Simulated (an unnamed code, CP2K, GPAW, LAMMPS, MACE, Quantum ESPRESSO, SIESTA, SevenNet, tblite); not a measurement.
**Glassy 83P2O5-8BaO-8K2O (mol %) (75 atoms) in tblite**

How near does tblite come to plane waves for glassy 83P2O5-8BaO-8K2O (mol %) (75 atoms)?

Main program and level: tblite 0.8.0; the method is named at each step.

**1. The structure**

The cell holds 75 atoms: 20 P, 1 Ba, 2 K and 52 O. Cell: a = 10.140 Å, b = 10.140 Å, c = 10.140 Å, α = 90.0°, β = 90.0°, γ = 90.0°. 75 atoms (20 P, 1 Ba, 2 K, 52 O) placed at random at 2.53 g/cm³, melted at 4000 K for 10 ps at fixed volume with the Morse and Coulomb pair potential with partial charges (Pedone, Malavasi, Menziani, Cormack and Segre, J. Phys. Chem. B 110, 11780 (2006)). Quenched from 4000 K to 300 K at 20 K/ps and fixed volume, held 10 ps at zero pressure.

The yardstick, on the same geometry:

```
method                 : Kohn-Sham DFT, PBE, SSSP efficiency 1.3.0 pseudopotentials, plane waves (Quantum ESPRESSO 7.5); sssp-pbe-1.3.0-efficiency, cutoffs 60/480 Ry, Γ point
r.m.s. force component : 1.532 eV/Å
longest force          : 8.042 eV/Å
pressure               : 3.055 GPa
time                   : 4.2 min on 4 MPI ranks of Arm Neoverse V1, shared host
CPU time               : 17 min
```

**2. GFN1-xTB**

Method: GFN1-xTB tight binding, diagonalisation.

Input file run.py:

```python
import numpy as np
from ase.io import read
from tblite.ase import TBLite

atoms = read("structure.xyz")
atoms.calc = TBLite(method="GFN1-xTB", electronic_temperature=580, accuracy=1.0, max_iterations=250, mixer_damping=0.4, verbosity=1)
energy = atoms.get_potential_energy()
forces = atoms.get_forces()
print(f"energy {energy:.6f} eV")
print("forces (eV/A)")
for i, (a, f) in enumerate(zip(atoms, forces)):
    print(f"{i:4d} {a.symbol:2s} {f[0]:10.5f} {f[1]:10.5f} {f[2]:10.5f}")
stress = -atoms.get_stress(voigt=False) * 160.21766
print("stress (GPa, compression positive)")
for row in stress:
    print(" ".join(f"{x:10.4f}" for x in row))
print("charges (e)")
print(np.array2string(atoms.get_charges(), precision=4, suppress_small=True, max_line_width=110, threshold=100000))
```

Input file structure.xyz:

```xyz
75
Lattice="10.13964 0.00000 0.00000 0.00000 10.13964 0.00000 0.00000 0.00000 10.13964" Properties=species:S:1:pos:R:3 pbc="T T T"
P 0.89918 6.23263 6.16064
P 6.53530 1.09944 8.88496
P 2.82105 1.21706 0.84909
P 8.22365 5.99395 4.93456
P 4.69161 5.37888 2.58145
P 3.06937 4.16638 0.18738
P 5.03433 7.84646 8.14081
P 4.74637 4.81734 7.75155
P 10.05528 7.93143 8.52561
P 6.65992 8.43456 5.57335
P 6.77369 3.46157 4.00719
P 7.64407 1.23268 6.06442
P 7.57269 4.81156 9.07173
P 2.49952 9.66946 8.43152
P 8.50584 8.79644 2.07193
P 9.45603 3.80328 2.18509
P 0.35996 6.49150 1.04824
P 9.15964 1.24870 0.40123
P 5.25193 1.09011 2.76832
P 5.79349 7.71738 0.94623
Ba 2.85573 8.43547 3.59592
K 2.08187 2.37308 4.96254
K 0.76311 2.75778 7.52594
O 8.37149 6.12505 3.46613
O 9.56807 7.71079 1.59588
O 6.20820 4.74697 8.29473
O 3.85357 4.49511 9.04821
O 3.99877 4.56740 1.44003
O 7.14743 4.53161 0.32954
O 5.84064 8.25417 6.91797
O 0.21080 7.00244 9.74632
O 7.78440 1.29260 9.81324
O 7.91886 6.27684 8.88892
O 1.62954 7.30389 5.43099
O 6.98530 1.43892 7.43590
O 0.23838 1.14132 9.71276
O 4.24212 1.30477 1.60815
O 5.69290 2.45024 3.34344
O 5.50978 2.12273 9.30890
O 4.47483 0.38419 3.88206
O 5.72880 8.06284 4.50271
O 7.17126 9.90856 5.70527
O 1.75183 4.92584 0.07939
O 9.29643 2.53552 1.24363
O 3.65199 8.60470 8.16089
O 2.69319 2.67950 0.39169
O 4.68979 8.70762 1.35253
O 5.51424 7.49684 9.60437
O 4.58281 6.40115 7.65401
O 1.20814 8.83974 8.59395
O 0.22257 6.99737 7.34201
O 5.97620 9.82693 8.85687
O 8.99062 10.09432 1.26340
O 9.10235 1.31562 6.16500
O 1.82169 0.81198 1.85616
O 5.35606 6.50651 1.77099
[... 15 atom lines left out ...]
O 8.49073 8.90331 3.52018
O 0.48001 3.68201 3.13538
O 1.65438 6.85916 1.68460
O 6.52608 0.46815 2.27108
```

The run is started by

```sh
$ OMP_NUM_THREADS=1 python run.py > output.txt
```

The log of the run:

```text
------------------------------------------------------------
  cycle        total energy    energy error   density error
------------------------------------------------------------
      1     -278.7235559595  -2.8003835E+02   1.0289418E+00
      2     -254.6636109512   2.4059945E+01   1.0934761E+00
      3     -280.8662623039  -2.6202651E+01   5.7639637E-01
      4     -209.1875649392   7.1678697E+01   1.1179218E+00
      5     -297.4465731122  -8.8259008E+01   1.5512917E-01
      6     -301.2674568000  -3.8208837E+00   9.3945588E-02
      7     -301.8931148711  -6.2565807E-01   4.4739567E-02
      8     -300.3623311494   1.5307837E+00   6.8231570E-02
      9     -302.2396309593  -1.8772998E+00   2.1703120E-02
     10     -302.2036051298   3.6025830E-02   1.4227374E-02
     11     -302.2659581153  -6.2352986E-02   6.5890452E-03
     12     -302.2580875421   7.8705732E-03   5.3680246E-03
     13     -302.2713050598  -1.3217518E-02   2.1546885E-03
     14     -302.2726958490  -1.3907892E-03   1.1173315E-03
     15     -302.2727441932  -4.8344168E-05   8.6290778E-04
     16     -302.2727651769  -2.0983686E-05   7.5505196E-04
     17     -302.2728198866  -5.4709770E-05   5.6437816E-04
     18     -302.2728218549  -1.9683002E-06   4.3663740E-04
     19     -302.2728238520  -1.9970390E-06   3.1969518E-04
     20     -302.2728249821  -1.1301406E-06   1.8447442E-04
     21     -302.2728265115  -1.5293527E-06   1.2758714E-04
     22     -302.2728270201  -5.0860706E-07   5.0840315E-05
     23     -302.2728270425  -2.2476513E-08   3.2458232E-05
     24     -302.2728270911  -4.8541892E-08   3.8378342E-06
------------------------------------------------------------
energy -8225.262583 eV
forces (eV/A)
   0 P     3.21520   -1.24010   -0.12574
   1 P    -6.31850    0.93206    2.68450
   2 P     0.41453   -1.52341    4.62172
   3 P     1.03935   -1.29387   -4.81109
   4 P    -0.55967   -0.27773    1.52177
   5 P    -3.28175    3.40909    0.13468
   6 P     0.10448    0.40941    1.03379
   7 P     5.22294   -2.05116   -0.17177
   8 P    -4.63420   -0.71430   -0.92031
   9 P    -2.36292    0.19689   -3.25417
  10 P     0.59528    1.02369   -1.41949
  11 P     3.23897    0.89482    1.25592
  12 P     4.31376    1.52444    2.55033
  13 P    -0.48397    2.94881   -3.33273
  14 P     1.06969   -0.20711    0.91011
  15 P     1.39949   -1.32530    3.68943
  16 P     2.04730    1.34230    2.02174
  17 P     1.61266   -0.57762   -3.09570
  18 P     2.28658   -5.87852    1.98861
  19 P    -3.82454    5.91236    3.76363
  20 Ba    0.54260   -0.15223   -0.38346
  21 K     2.39988   -0.58852   -4.46035
  22 K    -2.66536    0.79853    4.71317
  23 O    -0.19438    0.84372    0.71596
[...]
67 O    -1.19889   -0.80435   -1.27007
  68 O    -0.35561   -0.36700    1.60322
  69 O    -0.34212    0.94210    0.94613
  70 O    -0.49555   -1.67529    1.31236
  71 O    -0.22232    0.60525   -0.00922
  72 O    -1.65025   -0.55483   -1.08555
  73 O    -0.55085   -0.57840    0.16342
  74 O    -1.03441    0.18681    0.21675
stress (GPa, compression positive)
    0.0877    -0.9360    -0.7250
   -0.9360     2.8296     0.4568
   -0.7250     0.4568     7.7585
charges (e)
[ 0.5351  0.5473  0.5507  0.5563  0.5471  0.55    0.5702  0.5448  0.5491  0.5584  0.5794  0.5499  0.5286
  0.5473  0.5581  0.5643  0.5678  0.555   0.54    0.5663  1.1957  0.7049  0.7066 -0.3807 -0.2305 -0.2245
 -0.1544 -0.1726 -0.5219 -0.1264 -0.1463 -0.1461 -0.5383 -0.4304 -0.1655 -0.365  -0.2011 -0.2213 -0.4
 -0.4797 -0.3273 -0.145  -0.3102 -0.1417 -0.1591 -0.1416 -0.4077 -0.0853 -0.1993 -0.1804 -0.1924 -0.3816
 -0.1756 -0.3474 -0.3569 -0.1401 -0.1407 -0.1598 -0.2951 -0.1699 -0.4024 -0.1784 -0.5163 -0.3078 -0.1363
 -0.0999 -0.1898 -0.1103 -0.2233 -0.3367 -0.3524 -0.3036 -0.3801 -0.368  -0.4059]
```

Banners, paths, timers and routine set-up lines are dropped from the logs unmarked, and long logs keep their key lines alone; longer cuts are marked.

Numbers from this run, and their distance from the reference:

| Item | Value |
| --- | --- |
| r.m.s. force component | 1.738 eV/Å |
| r.m.s. difference of force components | 676.4 meV/Å |
| longest difference of force vectors | 4336 meV/Å |
| force difference over r.m.s. force | 44.16 % |
| slope of forces against the reference's | 1.046 |
| correlation of force components | 0.9221 |
| pressure | 3.559 GPa |
| pressure difference | 0.5033 GPa |

Length of the force difference by element (eV/Å):

```csv
element,atoms,mean,most
Ba,1,0.50,0.50
K,2,4.2,4.3
O,52,0.62,1.3
P,20,1.4,2.5
```

The surroundings of K23, picked at random, nearest first, numbered as they follow in the input and with coordinates relative to it.

```csv
atom,x,y,z,distance (Å),bonds,Mulliken charge (e),Fx,Fy,Fz (eV/Å)
K23,0.00,0.00,0.00,0.00,5,0.71,-2.67,0.80,4.71
O61,0.88,2.27,-0.90,2.59,2,-0.40,-0.61,0.53,-0.59
O54,-1.80,-1.44,-1.36,2.68,2,-0.35,0.44,-0.28,-0.52
O63,-2.26,1.19,0.96,2.73,2,-0.52,0.05,-1.27,-0.71
O36,-0.52,-1.62,2.19,2.77,2,-0.36,-0.70,0.04,-0.09
O71,1.76,-2.21,-0.20,2.84,3,-0.35,-0.50,-1.68,1.31
K22,1.32,-0.38,-2.56,2.91,2,0.70,2.40,-0.59,-4.46
O46,1.93,-0.08,3.01,3.57,2,-0.14,-0.02,0.71,-1.32
O43,0.99,2.17,2.69,3.60,1,-0.31,2.28,-1.30,0.40
```

Atoms are counted from 1 here, from 0 in the log.

Forces lie 44 % from the reference's.

The difference per atom is largest on K (4.2 eV/Å on average, against 1.4 on P).

**3. Summary of results**

- force difference from the reference: tblite GFN1-xTB, 44 %

**Reading.** Tight binding differs by 44 % (tblite GFN1-xTB); it is another model, with fitted parameters of its own, and the xTB methods hold dispersion. Periodic xTB results under one method name differ between programs and library versions. The reference's pressure holds the uncorrected Pulay stress of its 60 Ry basis, so small pressure differences, and their order, may be the reference's own error. In our tests on small cells the SSSP efficiency potentials stood apart from two norm-conserving sets, for C–F bonds most and for P–O bonds less, so differences between them and other runs here needn't be the other run's error. The quench rate of 20 K/ps is many orders above laboratory rates, so the cell is likely richer in defects and strain than a real sample. The network of bonds at the start is that of the classical potential that made the cell, and needn't be the one that DFT or experiment would give. The reference's stress is far from hydrostatic: its diagonal is 0.6, 2.3, 6.3 GPa, compression counted positive. The electronic-structure runs sample only Γ, in a cell whose shortest periodic width is 10 Å. Spin–orbit coupling is left out, which matters for the levels of the heavy elements.

[Also dropped from logs without a mark: logging warnings of Python, and SIESTA's first energy breakdown and zero terms.]

[Logs are printed without paths, hosts, clocks, repeated set-up lines and the standing remarks that a program may print on its own settings, such as how far it seeks lower states.]

[Hosts, paths, dates, database ids (printed as entryN), source tags and the programs' standing remarks are cut or masked in the printed files.]
